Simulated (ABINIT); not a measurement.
Planning a run of ABINIT 10.8.3 on Na3P (P6_3/mmc). The input:

```
acell 3*1.0 Angstrom
rprim 
  4.979999999973 0.000000000006 0.000000000000
  -2.489999999992 4.312806510820 0.000000000000
  0.000000000000 0.000000000000 8.797000000000
ntypat 2
znucl 11 15
natom 8
typat 1 1 1 1 1 1 2 2
xred 
  0.000000000000 0.000000000000 0.250000000000
  0.000000000000 0.000000000000 0.750000000000
  0.333333333333 0.666666666667 0.583000000000
  0.666666666667 0.333333333333 0.083000000000
  0.333333333333 0.666666666667 0.917000000000
  0.666666666667 0.333333333333 0.417000000000
  0.333333333333 0.666666666667 0.250000000000
  0.666666666667 0.333333333333 0.750000000000
pp_dirpath "pseudos"
pseudos "Na.upf, P.upf"
ecut 38
ngkpt 3 3 1
nshiftk 1
shiftk 0 0 0
kptopt 1
chksymbreak 0
istwfk *1
occopt 1
irdwfk 1
optdriver 3
nband 231
ecuteps 5
inclvkb 2
awtr 1
symchi 1
gwcalctyp 1
nfreqre 0
nfreqim 4
gwrpacorr 1
indata_prefix "in"
outdata_prefix "out"
tmpdata_prefix "tmp"
```

```sh
OMP_NUM_THREADS=1 mpirun -n 4 abinit run.abi > log
```

Question: How long will it take on 4 MPI ranks of Arm Neoverse N1, shared host, and how much memory?

It took 4.1 min; on shared hardware allow 2.1 min to 8.2 min. Peak host memory was 2.2 GiB.

[Paths, hosts, dates, memory and timing lines, banners, echoed tables and standing remarks are left out of the program output.]

[Logs are printed without paths, hosts, clocks, repeated set-up lines and the standing remarks that a program may print on its own settings, such as how far it seeks lower states.]

[Runs of the session that timed out or met a known fault of the program may be left out.]

[Hosts, paths, dates, database ids (printed as entryN), source tags and the programs' standing remarks are cut or masked in the printed files.]

[G0W0 gaps are taken among the corrected bands and points alone; a level outside them can change the order at an edge.]

[Where the unnamed code stands beside ABINIT at settings called matched, ABINIT's density can come from a denser mesh and the files from another edition; pairs whose starting gaps differed by over 0.03 eV were left out, so agreement reads better than it is.]
